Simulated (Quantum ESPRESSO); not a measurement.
# Angle-resolved view of the (001) face of NaBi (slab Na3Bi2)

Wanted: the bands by layer, the work function or ionisation potential, and valence spectra of the (001) face of NaBi (slab Na3Bi2). Spin–orbit coupling is left out of the bands unless a step names it.

Method: DFT, LDA, plane waves, JTH PAW datasets, scalar-relativistic, in Quantum ESPRESSO 7.5.

### Step 1. Starting point

Symmetry: P4/mmm, No. 123, tetragonal system. Conventional cell: a = 3.405 Å, b = 3.405 Å, c = 4.867 Å, α = 90.00°, β = 90.00°, γ = 90.00°. Nearest to Bi lie 4 Bi at 3.41 Å and 8 Na at 3.42 Å. Nearest to Na lie 4 Na at 3.41 Å and 8 Bi at 3.42 Å. Farther neighbours are not listed.

### Step 2. The crystal that the slab is cut from: self-consistent run

The crystal itself, as given and without relaxation, is the reference for what the surface changes.

File scf.in:

```
&control
  calculation = 'scf'
  prefix = 'pes'
  outdir = './tmp'
  pseudo_dir = './pp'
  tprnfor = .true.
  tstress = .true.
/
&system
  ibrav = 0
  nat = 2
  ntyp = 2
  ecutwfc = 45.0
  ecutrho = 360.0
  occupations = 'smearing'
  nbnd = 24
  smearing = 'fd'
  degauss = 0.00367
/
&electrons
  conv_thr = 1.2e-08
  mixing_beta = 0.5
  electron_maxstep = 120
/
ATOMIC_SPECIES
Bi 208.9804 Bi.LDA_PW-JTH.UPF
Na 22.9898 Na.LDA_PW-JTH.UPF
CELL_PARAMETERS angstrom
 3.405203620 0.000000000 0.000000000
 0.000000000 3.405203620 0.000000000
 0.000000000 0.000000000 4.867138620
ATOMIC_POSITIONS crystal
Bi 0.000000000 0.000000000 0.000000000
Na 0.500000000 0.500000000 0.500000000
K_POINTS automatic
12 12 8 0 0 0
```

On the command line:

```
> OMP_NUM_THREADS=1 mpirun -n 4 pw.x -nk 4 -in scf.in > scf.out
```

Output:

```text
Program PWSCF v.7.5 starts

     This program is part of the open-source Quantum ESPRESSO suite
     for quantum simulation of materials; please cite
         "P. Giannozzi et al., J. Phys.:Condens. Matter 21 395502 (2009);
         "P. Giannozzi et al., J. Phys.:Condens. Matter 29 465901 (2017);
         "P. Giannozzi et al., J. Chem. Phys. 152 154105 (2020);
          URL
     in publications or presentations arising from this work. More details at

     Parallel version (MPI & OpenMP), running on       4 processor cores
     Number of MPI processes:                 4
     Threads/MPI process:                     1

     MPI processes distributed on     1 nodes
     265066 MiB available memory on the printing compute node when the environment starts

     Current dimensions of program PWSCF are:
     Max number of different atomic species (ntypx) = 10
     Max number of k-points (npk) =  40000
     Max angular momentum in pseudopotentials (lmaxx) =  4
     file Bi.LDA_PW-JTH.UPF: wavefunction(s)  6S 0S 6P 0P 5D 0D renormalized
     file Na.LDA_PW-JTH.UPF: wavefunction(s)  2S 3S 2P 3P renormalized
     Message from routine setup:
     using ibrav=0 with symmetry is DISCOURAGED, use correct ibrav instead

     K-points division:     npool     =       4
     Subspace diagonalization in iterative solution of the eigenvalue problem:
     a serial algorithm will be used

     G-vector sticks info
     --------------------
     sticks:   dense  smooth     PW     G-vecs:    dense   smooth      PW
     Sum        1201     593    185                44023    15567    2725

     Using Slab Decomposition

     bravais-lattice index     =            0
     lattice parameter (alat)  =       6.4349  a.u.
     unit-cell volume          =     380.8522 (a.u.)^3
     number of atoms/cell      =            2
     number of atomic types    =            2
     number of electrons       =        24.00
     number of Kohn-Sham states=           24
     kinetic-energy cutoff     =      45.0000  Ry
     charge density cutoff     =     360.0000  Ry
     scf convergence threshold =      1.2E-08
     mixing beta               =       0.5000
     number of iterations used =            8  plain     mixing
     Exchange-correlation= SLA PW NOGX NOGC
                           (   1   4   0   0   0   0   0)

     celldm(1)=   6.434902  celldm(2)=   0.000000  celldm(3)=   0.000000
     celldm(4)=   0.000000  celldm(5)=   0.000000  celldm(6)=   0.000000

     crystal axes: (cart. coord. in units of alat)
               a(1) = (   1.000000   0.000000   0.000000 )
               a(2) = (   0.000000   1.000000   0.000000 )
               a(3) = (   0.000000   0.000000   1.429324 )

     reciprocal axes: (cart. coord. in units 2 pi/alat)
               b(1) = (  1.000000  0.000000  0.000000 )
               b(2) = (  0.000000  1.000000  0.000000 )
               b(3) = (  0.000000  0.000000  0.699632 )

     PseudoPot. # 1 for Bi read from file:
     ./pp/Bi.LDA_PW-JTH.UPF
     Pseudo is Projector augmented-wave + core cor, Zval = 15.0
     Generated using ATOMPAW code
     Shape of augmentation charge: BESSEL
     Using radial grid of 1131 points,  6 beta functions with:
                l(1) =   0
                l(2) =   0
                l(3) =   1
                l(4) =   1
                l(5) =   2
                l(6) =   2
     Q(r) pseudized with 0 coefficients

     PseudoPot. # 2 for Na read from file:
     ./pp/Na.LDA_PW-JTH.UPF
     Pseudo is Projector augmented-wave + core cor, Zval =  9.0
     Generated using ATOMPAW code
     Shape of augmentation charge: SINC**2
     Using radial grid of  969 points,  4 beta functions with:
                l(1) =   0
                l(2) =   0
                l(3) =   1
                l(4) =   1
     Q(r) pseudized with 0 coefficients

     atomic species   valence    mass     pseudopotential
     Bi               15.00   208.98040     Bi( 1.00)
     Na                9.00    22.98980     Na( 1.00)

     16 Sym. Ops., with inversion, found

   Cartesian axes

     site n.     atom                  positions (alat units)
         1        Bi     tau(   1) = (   0.0000000   0.0000000   0.0000000  )
         2        Na     tau(   2) = (   0.5000000   0.5000000   0.7146619  )

     number of k points=   140  Fermi-Dirac smearing, width (Ry)=  0.0037

     Number of k-points >= 100: set verbosity='high' to print them.

     Dense  grid:    44023 G-vectors     FFT dimensions: (  40,  40,  60)

     Smooth grid:    15567 G-vectors     FFT dimensions: (  27,  27,  40)

     Estimated max dynamical RAM per process >      89.43 MB

     Estimated total dynamical RAM >     325.49 MB

     Initial potential from superposition of free atoms

     starting charge      23.9938, renormalised to      24.0000
     Starting wfcs are   26 randomized atomic wfcs
     Checking if some PAW data can be deallocated...

     total cpu time spent up to now is        1.9 secs

     per-process dynamical memory:    56.2 Mb

     Self-consistent Calculation

     iteration #  1     ecut=    45.00 Ry     beta= 0.50
     Davidson diagonalization with overlap
     ethr =  1.00E-02,  avg # of iterations =  7.7

     Threshold (ethr) on eigenvalues was too large:
     Diagonalizing with lowered threshold

     Davidson diagonalization with overlap
     ethr =  3.80E-05,  avg # of iterations =  9.2

     total cpu time spent up to now is        6.9 secs

     total energy              =    -991.38594124 Ry
     estimated scf accuracy    <       0.00920203 Ry

     iteration #  2     ecut=    45.00 Ry     beta= 0.50
     Davidson diagonalization with overlap
     ethr =  3.83E-05,  avg # of iterations =  1.2

     total cpu time spent up to now is        8.2 secs

     total energy              =    -991.38615489 Ry
     estimated scf accuracy    <       0.00128890 Ry

     iteration #  3     ecut=    45.00 Ry     beta= 0.50
     Davidson diagonalization with overlap
     ethr =  5.37E-06,  avg # of iterations =  4.2

     total cpu time spent up to now is        9.8 secs

     total energy              =    -991.38628539 Ry
     estimated scf accuracy    <       0.00004099 Ry

     iteration #  4     ecut=    45.00 Ry     beta= 0.50
     Davidson diagonalization with overlap
     ethr =  1.71E-07,  avg # of iterations =  4.6

     total cpu time spent up to now is       11.5 secs

     total energy              =    -991.38630662 Ry
     estimated scf accuracy    <       0.00000308 Ry

     iteration #  5     ecut=    45.00 Ry     beta= 0.50
     Davidson diagonalization with overlap
     ethr =  1.28E-08,  avg # of iterations =  3.9

     total cpu time spent up to now is       13.2 secs

     total energy              =    -991.38630783 Ry
     estimated scf accuracy    <       0.00000005 Ry

     iteration #  6     ecut=    45.00 Ry     beta= 0.50
     Davidson diagonalization with overlap
     ethr =  2.08E-10,  avg # of iterations =  4.4

     total cpu time spent up to now is       15.1 secs

     End of self-consistent calculation

     Number of k-points >= 100: set verbosity='high' to print the bands.

     the Fermi energy is     7.3100 ev

!    total energy              =    -991.38630789 Ry
     total all-electron energy =      -991.386308 Ry
     estimated scf accuracy    <          3.6E-09 Ry
     smearing contrib. (-TS)   =      -0.00042282 Ry
     internal energy E=F+TS    =    -991.38588507 Ry

     The total energy is F=E-TS. E is the sum of the following terms:
     one-electron contribution =    -123.28540236 Ry
     hartree contribution      =      70.86227175 Ry
     xc contribution           =     -30.64097975 Ry
     ewald contribution        =    -148.98871615 Ry
     one-center paw contrib.   =    -759.33305857 Ry

     convergence has been achieved in   6 iterations

     Forces acting on atoms (cartesian axes, Ry/au):

     atom    1 type  1   force =     0.00000000    0.00000000    0.00000000
     atom    2 type  2   force =     0.00000000    0.00000000    0.00000000

     Total force =     0.000000     Total SCF correction =     0.000000

     Computing stress (Cartesian axis) and pressure

          total   stress  (Ry/bohr**3)                   (kbar)     P=      -23.79
  -0.00018157   0.00000000   0.00000000          -26.71        0.00        0.00
   0.00000000  -0.00018157   0.00000000            0.00      -26.71        0.00
   0.00000000   0.00000000  -0.00012203            0.00        0.00      -17.95

     XML data file, charge density, pseudopotentials, collected wavefunctions

     Called by init_run:

     Called by electrons:

     Called by c_bands:

     Called by *egterg:

     Called by h_psi:
                                        0.00s GPU  (    1448 calls)

     General routines

     Parallel routines

=------------------------------------------------------------------------------=
   JOB DONE.
=------------------------------------------------------------------------------=
```

Run time: 17 s. Hardware: 4 MPI ranks of Intel Xeon Platinum 8488C (Sapphire Rapids), shared host.

Numbers from this step:

| Item | Value |
| --- | --- |
| free energy | -13488.4979 eV |
| Fermi energy | 7.310 eV |
| pressure | -2.379 GPa |

The run ends at a pressure of -2.38 GPa.

(Continued in part 2 of 7.)

[Logs are printed without paths, hosts, clocks, repeated set-up lines and the standing remarks that a program may print on its own settings, such as how far it seeks lower states.]

[Hosts, paths, dates, database ids (printed as entryN), source tags and the programs' standing remarks are cut or masked in the printed files.]

[Maps of the electrostatic potential energy from the unnamed code leave out the sawtooth potential of an applied field or a dipole correction, so their vacuum need not be flat; work functions include it.]
